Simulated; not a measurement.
Planning a GW calculation on Ta2O5 (P2/m).

```xyz
7
Lattice="3.8414 0.0000 0.0000 0.0000 3.8627 0.0000 -1.8189 0.0000 6.5290" Properties=species:S:1:pos:R:3 pbc="T T T"
Ta    1.0558    0.0000    5.1665
Ta    0.9667    0.0000    1.3625
O     1.0914    1.9314    5.2123
O     0.9311    1.9314    1.3167
O    -0.8547    0.0000    5.6843
O     2.8771    0.0000    0.8447
O     1.0112    0.0000    3.2645
```

The cell and positions are those that the Materials Project relaxed with its own functionals (PBE, PBE+U or r2SCAN), kept fixed. Spin-orbit coupling is left out unless a run names it.

Runs so far (start LDA, PAW set soft_1 files, 4×4×2 mesh). Times are wall times on 1 × NVIDIA H100 80GB HBM3 (shared by 6 runs) with 2 threads of AMD EPYC 7R13 (Zen 3), shared host, good to a factor of about two.

| bands summed | cutoff (eV) | gap on the mesh (eV) | time |
| --- | --- | --- | --- |
| 105 | 50 | 3.632 | 16 s |
| 247 | 100 | 3.483 | 18 s |
| 432 | 150 | 3.532 | 31 s |
| 745 | 220 | 3.590 | 44 s |

Question: What should the next rung give, with 1171 bands and screening to 300 eV, and where is the limit?

The error falls about as one over the bands when the cutoff rises with them. A line through the two highest rungs given predicts 3.619 eV; the run gave 3.619 eV, close to it. The two highest rungs put the limit near 3.669 eV, the pair below near 3.670 eV; their difference is a rough measure of what is unsettled in bands and cutoff; the mesh is a separate error.

Gaps are over the mesh's points; an edge off the mesh would be missed. Limits: not at the basis limit; no spin-orbit coupling; coarse k mesh.

[Paths, hosts, dates, memory and timing lines, banners, echoed tables and standing remarks are left out of the program output.]

[Logs are printed without paths, hosts, clocks, repeated set-up lines and the standing remarks that a program may print on its own settings, such as how far it seeks lower states.]

[Runs of the session that timed out or met a known fault of the program may be left out.]

[Cells called generated may have been cut or substituted from an entry of the Crystallography Open Database or the Materials Project.]

[Hosts, paths, dates, database ids (printed as entryN), source tags and the programs' standing remarks are cut or masked in the printed files.]
